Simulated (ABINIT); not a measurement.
## MgO (scaled on purpose to 0.96 of the tabulated volume): electron–phonon self-energy of the band edges in ABINIT

Aim: the zero-point and thermal shift of the gap of MgO (scaled on purpose to 0.96 of the tabulated volume) in non-adiabatic Allen–Heine–Cardona theory.

Main program and level: ABINIT 10.8.3; DFT PBEsol, scalar-relativistic, plane waves, PseudoDojo norm-conserving pseudopotentials.

## (1) Set-up

It takes space group P-6m2 (No. 187, hexagonal). Conventional cell: a = 2.898 Å, b = 2.898 Å, c = 2.643 Å, α = 90.00°, β = 90.00°, γ = 120.00°. Mg has 6 O at 2.13 Å nearest. Nearest to O lie 6 Mg at 2.13 Å. Farther neighbours and most contacts between anions are not listed.

## (2) Relaxing the structure

Band edges move by tens of meV for each per cent of volume, so cell and ions are relaxed before anything is read from the bands.

relax.abi

```
# relaxation
ionmov 2
optcell 3
ecutsm 0.5
dilatmx 1.08
ntime 40
tolmxf 2.0d-06
tolvrs 1.0d-14
prtwf 0
prtden 0
chksymtnons 0

# basis, mesh and filling
ecut 42.0
ngkpt 6 6 6
nshiftk 1
shiftk 0.0 0.0 0.0
istwfk *1
occopt 1
nband 8
nstep 100
diemac 9.0
prtebands 0
prtgsr 0

# cell and atoms
acell 3*1.0 Angstrom
rprim 
    2.898313047 0.0 0.0
    -1.449156524 2.510012731 0.0
    0.0 0.0 2.643463668
ntypat 2
znucl 12 8
natom 2
typat 1 2
xred 
    0.0 0.0 0.0
    0.33333333 0.66666667 0.5
pp_dirpath "./pseudo"
pseudos "Mg.upf, O.upf"
```

Launch:

```
OMP_NUM_THREADS=1 mpirun -n 4 abinit relax.abi > relax.log
```

Numbers of over 12 decimals in the logs are rounded to 6 here.

The log of the run:

```text
- input  file    -> relax.abi
- output file    -> relax.abo
- root for input  files -> relaxi
- root for output files -> relaxo

 Symmetries : space group P-6 m 2 (#187); Bravais hP (primitive hexag.)
================================================================================
 Values of the parameters that define the memory need of the present run
     intxc =       0    ionmov =       2      iscf =       7    lmnmax =       5
[...]
0.01389    0.02778    0.05556    0.00926
           xangst      2.4989438256E-26  1.4427658885E-26  0.0000000000E+00
[...]
xcart      4.7223194345E-26  2.7264323931E-26  0.0000000000E+00
                      -6.2942898066E-10  3.1597501216E+00  2.5015189897E+00
             xred      1.1504843925E-26  5.7524219493E-27  0.0000000000E+00
                       3.3333333333E-01  6.6666666667E-01  5.0000000000E-01
            znucl       12.00000    8.00000

================================================================================
[key lines of the parts left out:]
pressure_GPa:   1.7996E+00
Total energy (etotal) [Ha]= -7.58869189217045E+01
```

The job ended after 21 s (4 MPI ranks of Intel Xeon at 2.70GHz, shared host; peak memory 0.08 GiB).

Step by step:

```tsv
step	energy less that of the first step (eV)	largest force (eV/Å)	volume (Å³)
1	0.0000	0.0000	19.23
2	-0.0001	0.0000	19.23
3	-0.0001	0.0000	19.23
```

```tsv
conventional cell, symmetrised	before	after	change
a (Å)	2.898	2.896	-0.1 %
b (Å)	2.898	2.896	-0.1 %
c (Å)	2.643	2.647	+0.2 %
volume (Å³/atom)	9.62	9.62	-0.0 %
```

The relaxed structure:

```xyz
2
Lattice="2.8961 0.0000 0.0000 -1.4481 2.5081 0.0000 0.0000 0.0000 2.6475" Properties=species:S:1:pos:R:3 pbc="T T T"
Mg    0.0000    0.0000    0.0000
O     0.0000    1.6721    1.3237
```

Numbers from this step:

```yaml
free_energy: -2064.9883 eV
volume_per_atom: 9.615 Å³
pressure: 1.800 GPa
```

The cell shrank by 0.0 % in volume.

## (3) Ground state

The ground state, with its potential written out for the Sternheimer part of the self-energy.

gs.abi

```
# ground state
tolvrs 1.0d-16
prtden 1
prtwf 1

# basis, mesh and filling
ecut 42.0
ngkpt 8 8 8
nshiftk 1
shiftk 0.0 0.0 0.0
istwfk *1
occopt 1
nband 8
nstep 100
diemac 9.0
prtebands 0
prtgsr 0

# cell and atoms
acell 3*1.0 Angstrom
rprim 
    2.896106306 0.0 0.0
    -1.448053153 2.508101632 0.0
    0.0 0.0 2.647493684
ntypat 2
znucl 12 8
natom 2
typat 1 2
xred 
    0.0 0.0 0.0
    0.3333333333 0.6666666667 0.5
pp_dirpath "./pseudo"
pseudos "Mg.upf, O.upf"

prtpot 1
```

Launch:

```
OMP_NUM_THREADS=1 mpirun -n 4 abinit gs.abi > gs.log
```

The log of the run:

```text
- input  file    -> gs.abi
- output file    -> gs.abo
- root for input  files -> gsi
- root for output files -> gso

 Symmetries : space group P-6 m 2 (#187); Bravais hP (primitive hexag.)
================================================================================
 Values of the parameters that define the memory need of the present run
     intxc =       0    ionmov =       0      iscf =       7    lmnmax =       5
     lnmax =       5     mgfft =      32  mpssoang =       3    mqgrid =    3001
[...]
0.02344    0.02344    0.00391    0.02344    0.02344    0.02344
                       [...]
           xangst      0.0000000000E+00  0.0000000000E+00  0.0000000000E+00
[...]
xcart      0.0000000000E+00  0.0000000000E+00  0.0000000000E+00
                      -5.4535723622E-16  3.1597501203E+00  2.5015189914E+00
             xred      0.0000000000E+00  0.0000000000E+00  0.0000000000E+00
                       3.3333333333E-01  6.6666666667E-01  5.0000000000E-01
            znucl       12.00000    8.00000

================================================================================
[key lines of the parts left out:]
pressure_GPa:   1.7445E+00
```

Run time: 11 s. Hardware: 4 MPI ranks; peak memory 0.08 GiB; 41 s of CPU time.

This step gave:

```yaml
free_energy: -2064.9896 eV
pressure: 1.744 GPa
```

The run ends at a pressure of 1.74 GPa.

## (4) Linear response on the coarse mesh

Phonons and first-order potentials on the 4×4×4 mesh, with the field response for the long-range dipole terms.

dfpt.abi

```
ndtset 13

# common to the responses
getwfk_filepath "gso_WFK"
nqpt 1
kptopt 3
rfphon 1
rfatpol 1 2
rfdir 1 1 1
tolvrs 1.0d-08
prtpot 1
prtwf 0
prepgkk 0

# d/dk
qpt1 0.0 0.0 0.0
kptopt1 2
rfphon1 0
rfelfd1 2
iscf1 -3
tolvrs1 0.0
tolwfr1 1.0d-18
prtwf1 1
prtpot1 0

# zone centre: displacements and field
qpt2 0.0 0.0 0.0
kptopt2 2
rfelfd2 3
getddk2 1

# the other wavevectors
qpt3 0.25 0.0 0.0
qpt4 0.5 0.0 0.0
qpt5 0.25 0.25 0.0
qpt6 0.0 0.0 0.25
qpt7 0.25 0.0 0.25
qpt8 0.5 0.0 0.25
qpt9 0.25 0.25 0.25
qpt10 0.0 0.0 0.5
qpt11 0.25 0.0 0.5
qpt12 0.5 0.0 0.5
qpt13 0.25 0.25 0.5
getwfq_filepath3 "gso_WFK"
getwfq_filepath4 "gso_WFK"
getwfq_filepath5 "gso_WFK"
getwfq_filepath6 "gso_WFK"
getwfq_filepath7 "gso_WFK"
getwfq_filepath8 "gso_WFK"
getwfq_filepath9 "gso_WFK"
getwfq_filepath10 "gso_WFK"
getwfq_filepath11 "gso_WFK"
getwfq_filepath12 "gso_WFK"
getwfq_filepath13 "gso_WFK"

# basis, mesh and filling
ecut 42.0
ngkpt 8 8 8
nshiftk 1
shiftk 0.0 0.0 0.0
istwfk *1
occopt 1
nband 8
nstep 100
diemac 9.0
prtebands 0
prtgsr 0

# cell and atoms
acell 3*1.0 Angstrom
rprim 
    2.896106306 0.0 0.0
    -1.448053153 2.508101632 0.0
    0.0 0.0 2.647493684
ntypat 2
znucl 12 8
natom 2
typat 1 2
xred 
    0.0 0.0 0.0
    0.3333333333 0.6666666667 0.5
pp_dirpath "./pseudo"
pseudos "Mg.upf, O.upf"
```

Launch:

```
OMP_NUM_THREADS=1 mpirun -n 4 abinit dfpt.abi > dfpt.log
```

The log of the run:

```text
- input  file    -> dfpt.abi
- output file    -> dfpt.abo
- root for input  files -> dfpti
- root for output files -> dfpto

 DATASET    1 : space group P-6 m 2 (#187); Bravais hP (primitive hexag.)
================================================================================
 Values of the parameters that define the memory need for DATASET  1 (RF).
     intxc =       0      iscf =      -3    lmnmax =       5     lnmax =       5
     mgfft =      32  mpssoang =       3    mqgrid =    3001     natom =       2
[...]
[...]
                       outvars : Printing only first  50 k-points.
           xangst      0.0000000000E+00  0.0000000000E+00  0.0000000000E+00
[...]
xcart      0.0000000000E+00  0.0000000000E+00  0.0000000000E+00
                      -5.4535723622E-16  3.1597501203E+00  2.5015189914E+00
             xred      0.0000000000E+00  0.0000000000E+00  0.0000000000E+00
                       3.3333333333E-01  6.6666666667E-01  5.0000000000E-01
            znucl       12.00000    8.00000

================================================================================
```

It took 45 min on 4 MPI ranks; peak memory 0.16 GiB; 3 h of CPU time.

ε∞:

```
3.42 0.00 0.00
0.00 3.42 0.00
0.00 0.00 3.51
```

The principal values of the ε∞ are 3.42, 3.42 and 3.51.

## (5) Bands for the sum, k-mesh 4×4×4

The sum over wavevectors needs wavefunctions at k + q, with a few empty bands.

nscf4_18.abi

```
# bands on the mesh of the sum
iscf -2
getden_filepath "gso_DEN"
tolwfr 1.0d-16
nbdbuf 4
prtwf 1

# basis, mesh and filling
ecut 42.0
ngkpt 4 4 4
nshiftk 1
shiftk 0.0 0.0 0.0
istwfk *1
occopt 1
nband 22
nstep 100
diemac 9.0
prtebands 0
prtgsr 0

# cell and atoms
acell 3*1.0 Angstrom
rprim 
    2.896106306 0.0 0.0
    -1.448053153 2.508101632 0.0
    0.0 0.0 2.647493684
ntypat 2
znucl 12 8
natom 2
typat 1 2
xred 
    0.0 0.0 0.0
    0.3333333333 0.6666666667 0.5
pp_dirpath "./pseudo"
pseudos "Mg.upf, O.upf"
```

Launch:

```
OMP_NUM_THREADS=1 mpirun -n 4 abinit nscf4_18.abi > nscf4_18.log
```

The log of the run:

```text
- input  file    -> nscf4_18.abi
- output file    -> nscf4_18.abo
- root for input  files -> nscf4_18i
- root for output files -> nscf4_18o

 Symmetries : space group P-6 m 2 (#187); Bravais hP (primitive hexag.)
================================================================================
 Values of the parameters that define the memory need of the present run
     intxc =       0    ionmov =       0      iscf =      -2    lmnmax =       5
     lnmax =       5     mgfft =      32  mpssoang =       3    mqgrid =    3001
[...]
wtk        0.01563    0.09375    0.04688    0.09375    0.03125    0.18750
                         0.09375    0.18750    0.01563    0.09375    0.04688    0.09375
           xangst      0.0000000000E+00  0.0000000000E+00  0.0000000000E+00
[...]
xcart      0.0000000000E+00  0.0000000000E+00  0.0000000000E+00
                      -5.4535723622E-16  3.1597501203E+00  2.5015189914E+00
             xred      0.0000000000E+00  0.0000000000E+00  0.0000000000E+00
                       3.3333333333E-01  6.6666666667E-01  5.0000000000E-01
            znucl       12.00000    8.00000

================================================================================
```

Wall time 4.8 s (4 MPI ranks); peak memory 0.07 GiB; 18 s of CPU time.

This step gave:

* gap on the mesh of this run: 3.315 eV

## (6) The electron–phonon self-energy, k-mesh 4×4×4, fine mesh 4×4×4

The Fan–Migdal and Debye–Waller terms at the band edges. High empty bands enter by the Sternheimer equation, and the divergence of polar coupling at the zone centre is integrated analytically.

eph_q4.abi

```
# electron-phonon self-energy
optdriver 7
eph_task 4
getddb_filepath "merged_DDB"
getdvdb_filepath "merged_DVDB"
getwfk_filepath "nscf4_18o_WFK"
getpot_filepath "gso_POT"
ddb_ngqpt 4 4 4
eph_ngqpt_fine 4 4 4
eph_stern 1
eph_intmeth 1
zcut 0.01 eV
tmesh 0.0 100.0 9
gw_qprange 0
symsigma 1
eph_frohl_ntheta 12
nfreqsp 241
freqspmax 2.4 eV
prtphdos 0
mixprec 1
boxcutmin 1.1
tolwfr 1.0d-14

# basis, mesh and filling
ecut 42.0
ngkpt 4 4 4
nshiftk 1
shiftk 0.0 0.0 0.0
istwfk *1
occopt 1
nband 18
nstep 100
diemac 9.0
prtebands 0
prtgsr 0

# cell and atoms
acell 3*1.0 Angstrom
rprim 
    2.896106306 0.0 0.0
    -1.448053153 2.508101632 0.0
    0.0 0.0 2.647493684
ntypat 2
znucl 12 8
natom 2
typat 1 2
xred 
    0.0 0.0 0.0
    0.3333333333 0.6666666667 0.5
pp_dirpath "./pseudo"
pseudos "Mg.upf, O.upf"
```

mrgddb.in

```
merged_DDB
merged
12
dfpto_DS2_DDB
dfpto_DS3_DDB
dfpto_DS4_DDB
dfpto_DS5_DDB
dfpto_DS6_DDB
dfpto_DS7_DDB
dfpto_DS8_DDB
dfpto_DS9_DDB
dfpto_DS10_DDB
dfpto_DS11_DDB
dfpto_DS12_DDB
dfpto_DS13_DDB
```

mrgdv.in

```
merged_DVDB
merged
60
dfpto_DS2_POT1
dfpto_DS2_POT3
dfpto_DS2_POT4
dfpto_DS2_POT6
dfpto_DS3_POT1
dfpto_DS3_POT2
dfpto_DS3_POT3
dfpto_DS3_POT4
dfpto_DS3_POT5
dfpto_DS3_POT6
dfpto_DS4_POT1
dfpto_DS4_POT2
dfpto_DS4_POT3
dfpto_DS4_POT4
dfpto_DS4_POT5
dfpto_DS4_POT6
dfpto_DS5_POT1
dfpto_DS5_POT3
dfpto_DS5_POT4
dfpto_DS5_POT6
dfpto_DS6_POT1
dfpto_DS6_POT3
dfpto_DS6_POT4
dfpto_DS6_POT6
dfpto_DS7_POT1
dfpto_DS7_POT2
dfpto_DS7_POT3
dfpto_DS7_POT4
dfpto_DS7_POT5
dfpto_DS7_POT6
dfpto_DS8_POT1
dfpto_DS8_POT2
dfpto_DS8_POT3
dfpto_DS8_POT4
dfpto_DS8_POT5
dfpto_DS8_POT6
dfpto_DS9_POT1
dfpto_DS9_POT3
dfpto_DS9_POT4
dfpto_DS9_POT6
dfpto_DS10_POT1
dfpto_DS10_POT3
dfpto_DS10_POT4
dfpto_DS10_POT6
dfpto_DS11_POT1
dfpto_DS11_POT2
dfpto_DS11_POT3
dfpto_DS11_POT4
dfpto_DS11_POT5
dfpto_DS11_POT6
dfpto_DS12_POT1
dfpto_DS12_POT2
dfpto_DS12_POT3
dfpto_DS12_POT4
dfpto_DS12_POT5
dfpto_DS12_POT6
dfpto_DS13_POT1
dfpto_DS13_POT3
dfpto_DS13_POT4
dfpto_DS13_POT6
```

Launch:

```
OMP_NUM_THREADS=1 mpirun -n 4 abinit eph_q4.abi > eph_q4.log
```

The log of the run:

```text
- input  file    -> eph_q4.abi
- output file    -> eph_q4.abo
- root for input  files -> eph_q4i
- root for output files -> eph_q4o

 Symmetries : space group P-6 m 2 (#187); Bravais hP (primitive hexag.)
================================================================================
 Values of the parameters that define the memory need of the present run
     intxc =       0    ionmov =       0      iscf =       7    lmnmax =       5
     lnmax =       5     mgfft =      18  mpssoang =       3    mqgrid =    3001
[...]
tolwfr      1.00000000E-14
            tmesh      0.00000000E+00  1.00000000E+02  9.00000000E+00
            typat      1  2
           xangst      0.0000000000E+00  0.0000000000E+00  0.0000000000E+00
[...]
xcart      0.0000000000E+00  0.0000000000E+00  0.0000000000E+00
                      -5.4535723622E-16  3.1597501203E+00  2.5015189914E+00
             xred      0.0000000000E+00  0.0000000000E+00  0.0000000000E+00
                       3.3333333333E-01  6.6666666667E-01  5.0000000000E-01
             zcut      3.67493222E-04 Hartree
            znucl       12.00000    8.00000

================================================================================
```

The job ended after 6.5 s (4 MPI ranks; peak memory 0.08 GiB; 25 s of CPU time).

Bands 1 to 8 are filled; E_QP and Z are left blank where the level sits near a pole and the linearised equation fails. Self energy, by row:

```tsv
T (K)	k1	k2	k3	band	E_KS (eV)	E_QP (eV)	E_QP - E_KS (eV)	Re Sigma(E_KS) (eV)	Im Sigma(E_KS) (eV)	Z	Fan-Migdal (eV)	Debye-Waller (eV)
0	0.25	0.25	0	8	4.937	-	-	0.711	-0.05	-	-5.031	5.742
0	0.25	0.25	0	9	12.82	-	-	-0.412	-0.047	-	-3.652	3.24
300	0.25	0.25	0	8	4.937	-	-	0.695	-0.067	-	-15.64	16.34
300	0.25	0.25	0	9	12.82	-	-	-0.384	-0.057	-	-8.064	7.68
600	0.25	0.25	0	8	4.937	-	-	0.709	-0.112	-	-30.03	30.74
600	0.25	0.25	0	9	12.82	-	-	-0.288	-0.088	-	-14.53	14.24
0	0	0	0	8	4.565	-	-	0.133	-0.022	-	-5.494	5.627
0	0	0	0	9	8.252	7.839	-0.412	-0.421	0	0.979	-0.4	-0.021
300	0	0	0	8	4.565	-	-	0.037	-0.035	-	-16	16.03
300	0	0	0	9	8.252	7.827	-0.425	-0.446	0	0.953	-0.374	-0.072
600	0	0	0	8	4.565	-	-	-0.131	-0.056	-	-30.32	30.18
600	0	0	0	9	8.252	7.789	-0.463	-0.505	-0.001	0.917	-0.359	-0.146
```

Non-adiabatic Allen-Heine-Cardona theory, fixed cell. The shift of the fundamental gap, on the mass shell by temperature:

```tsv
temperature (K)	shift of the fundamental gap, on the mass shell (meV)
0	-1132
100	-1129
200	-1129
300	-1141
400	-1162
500	-1186
600	-1214
700	-1242
800	-1272
```

## (7) Self-energy, k-mesh 8×8×8, fine mesh 8×8×8

A denser mesh for the sum, with the potentials interpolated from the coarse one.

eph_q8.abi, as its differences from eph_q4.abi of step 6:

```diff
@@ -5,6 +5,6 @@
 getdvdb_filepath "merged_DVDB"
-getwfk_filepath "nscf4_18o_WFK"
+getwfk_filepath "nscf8_18o_WFK"
 getpot_filepath "gso_POT"
 ddb_ngqpt 4 4 4
-eph_ngqpt_fine 4 4 4
+eph_ngqpt_fine 8 8 8
 eph_stern 1
@@ -25,3 +25,3 @@
 ecut 42.0
-ngkpt 4 4 4
+ngkpt 8 8 8
 nshiftk 1
```

Launch:

```
OMP_NUM_THREADS=1 mpirun -n 4 abinit eph_q8.abi > eph_q8.log
```

The log of the run:

```text
- input  file    -> eph_q8.abi
- output file    -> eph_q8.abo
- root for input  files -> eph_q8i
- root for output files -> eph_q8o

 Symmetries : space group P-6 m 2 (#187); Bravais hP (primitive hexag.)
================================================================================
 Values of the parameters that define the memory need of the present run
     intxc =       0    ionmov =       0      iscf =       7    lmnmax =       5
     lnmax =       5     mgfft =      18  mpssoang =       3    mqgrid =    3001
[...]
tolwfr      1.00000000E-14
            tmesh      0.00000000E+00  1.00000000E+02  9.00000000E+00
            typat      1  2
           xangst      0.0000000000E+00  0.0000000000E+00  0.0000000000E+00
[...]
xcart      0.0000000000E+00  0.0000000000E+00  0.0000000000E+00
                      -5.4535723622E-16  3.1597501203E+00  2.5015189914E+00
             xred      0.0000000000E+00  0.0000000000E+00  0.0000000000E+00
                       3.3333333333E-01  6.6666666667E-01  5.0000000000E-01
             zcut      3.67493222E-04 Hartree
            znucl       12.00000    8.00000

================================================================================
```

It took 17 s on 4 MPI ranks; peak memory 0.1 GiB.

Bands 1 to 8 are filled; E_QP and Z are left blank where the level sits near a pole and the linearised equation fails. Self energy, by row:

```tsv
T (K)	k1	k2	k3	band	E_KS (eV)	E_QP (eV)	E_QP - E_KS (eV)	Re Sigma(E_KS) (eV)	Im Sigma(E_KS) (eV)	Z	Fan-Migdal (eV)	Debye-Waller (eV)
0	0.375	0.25	0	8	4.978	-	-	0.427	-0.02	-	-5.061	5.489
0	0.375	0.25	0	9	13.34	-	-	0.015	-0.037	-	-3.437	3.452
300	0.375	0.25	0	8	4.978	-	-	0.429	-0.049	-	-16.02	16.45
300	0.375	0.25	0	9	13.34	-	-	0.037	-0.042	-	-8.433	8.47
600	0.375	0.25	0	8	4.978	-	-	0.454	-0.128	-	-30.49	30.95
600	0.375	0.25	0	9	13.34	-	-	0.132	-0.057	-	-15.58	15.72
0	0	0	0	8	4.565	-	-	0.445	-0.12	-	-4.926	5.371
0	0	0	0	9	8.252	7.999	-0.252	-0.262	0	0.965	-0.236	-0.026
300	0	0	0	8	4.565	-	-	0.469	-0.134	-	-15.69	16.16
300	0	0	0	9	8.252	7.981	-0.271	-0.29	-0.001	0.936	-0.185	-0.105
600	0	0	0	8	4.565	-	-	0.542	-0.174	-	-29.88	30.42
600	0	0	0	9	8.252	7.93	-0.321	-0.359	-0.001	0.894	-0.148	-0.211
```

Non-adiabatic Allen-Heine-Cardona theory, fixed cell. Table of shift of the fundamental gap, on the mass shell by temperature:

```tsv
temperature (K)	shift of the fundamental gap, on the mass shell (meV)
0	-689
100	-688
200	-698
300	-719
400	-747
500	-779
600	-813
700	-849
800	-885
```

On the mass shell the zero-point shift moves by +443 meV from the mesh before. The band edge has moved to another point of the mesh, so part of the change comes from another state.

## (8) The electron–phonon self-energy, k-mesh 16×16×16, fine mesh 16×16×16

A denser mesh for the sum, with the potentials interpolated from the coarse one.

eph_q16.abi, as its differences from eph_q8.abi of step 7:

```diff
@@ -5,6 +5,6 @@
 getdvdb_filepath "merged_DVDB"
-getwfk_filepath "nscf8_18o_WFK"
+getwfk_filepath "nscf16_18o_WFK"
 getpot_filepath "gso_POT"
 ddb_ngqpt 4 4 4
-eph_ngqpt_fine 8 8 8
+eph_ngqpt_fine 16 16 16
 eph_stern 1
@@ -25,3 +25,3 @@
 ecut 42.0
-ngkpt 8 8 8
+ngkpt 16 16 16
 nshiftk 1
```

Launch:

```
OMP_NUM_THREADS=1 mpirun -n 4 abinit eph_q16.abi > eph_q16.log
```

The log of the run:

```text
- input  file    -> eph_q16.abi
- output file    -> eph_q16.abo
- root for input  files -> eph_q16i
- root for output files -> eph_q16o

 Symmetries : space group P-6 m 2 (#187); Bravais hP (primitive hexag.)
================================================================================
 Values of the parameters that define the memory need of the present run
     intxc =       0    ionmov =       0      iscf =       7    lmnmax =       5
     lnmax =       5     mgfft =      18  mpssoang =       3    mqgrid =    3001
[...]
tolwfr      1.00000000E-14
            tmesh      0.00000000E+00  1.00000000E+02  9.00000000E+00
            typat      1  2
           xangst      0.0000000000E+00  0.0000000000E+00  0.0000000000E+00
[...]
xcart      0.0000000000E+00  0.0000000000E+00  0.0000000000E+00
                      -5.4535723622E-16  3.1597501203E+00  2.5015189914E+00
             xred      0.0000000000E+00  0.0000000000E+00  0.0000000000E+00
                       3.3333333333E-01  6.6666666667E-01  5.0000000000E-01
             zcut      3.67493222E-04 Hartree
            znucl       12.00000    8.00000

================================================================================
```

The job ended after 80 s (4 MPI ranks; peak memory 0.15 GiB; 5.3 min of CPU time).

Bands 1 to 8 are filled; E_QP and Z are left blank where the level sits near a pole and the linearised equation fails. Self energy, by row:

```tsv
T (K)	k1	k2	k3	band	E_KS (eV)	E_QP (eV)	E_QP - E_KS (eV)	Re Sigma(E_KS) (eV)	Im Sigma(E_KS) (eV)	Z	Fan-Migdal (eV)	Debye-Waller (eV)
0	0.3125	0.3125	0	8	4.984	-	-	0.358	-0.018	-	-5.009	5.367
0	0.3125	0.3125	0	9	13.52	-	-	-0.051	-0.062	-	-3.736	3.685
300	0.3125	0.3125	0	8	4.984	-	-	0.382	-0.039	-	-15	15.38
300	0.3125	0.3125	0	9	13.52	-	-	-0.043	-0.068	-	-8.78	8.737
600	0.3125	0.3125	0	8	4.984	-	-	0.482	-0.102	-	-28.33	28.81
600	0.3125	0.3125	0	9	13.52	-	-	0.004	-0.089	-	-16.14	16.15
0	0	0	0	8	4.565	-	-	0.199	-0.226	-	-5.052	5.251
0	0	0	0	9	8.252	8.073	-0.179	-0.197	-0.001	0.91	-0.171	-0.026
300	0	0	0	8	4.565	-	-	0.203	-0.275	-	-14.91	15.12
300	0	0	0	9	8.252	8.052	-0.2	-0.228	-0.001	0.876	-0.121	-0.108
600	0	0	0	8	4.565	-	-	0.232	-0.397	-	-28.1	28.34
600	0	0	0	9	8.252	8.001	-0.251	-0.313	-0.002	0.801	-0.097	-0.216
```

Non-adiabatic Allen-Heine-Cardona theory, fixed cell. The shift of the fundamental gap, on the mass shell by temperature:

```tsv
temperature (K)	shift of the fundamental gap, on the mass shell (meV)
0	-555
100	-556
200	-573
300	-610
400	-664
500	-726
600	-795
700	-866
800	-939
```

On the mass shell the zero-point shift moves by +134 meV from the mesh before. The band edge has moved to another point of the mesh, so part of the change comes from another state.

(Continued in part 2 of 2.)

[Launcher and loader lines and one remark on files are left out of these logs.]

[Logs are printed without paths, hosts, clocks, repeated set-up lines and the standing remarks that a program may print on its own settings, such as how far it seeks lower states.]

[Hosts, paths, dates, database ids (printed as entryN), source tags and the programs' standing remarks are cut or masked in the printed files.]
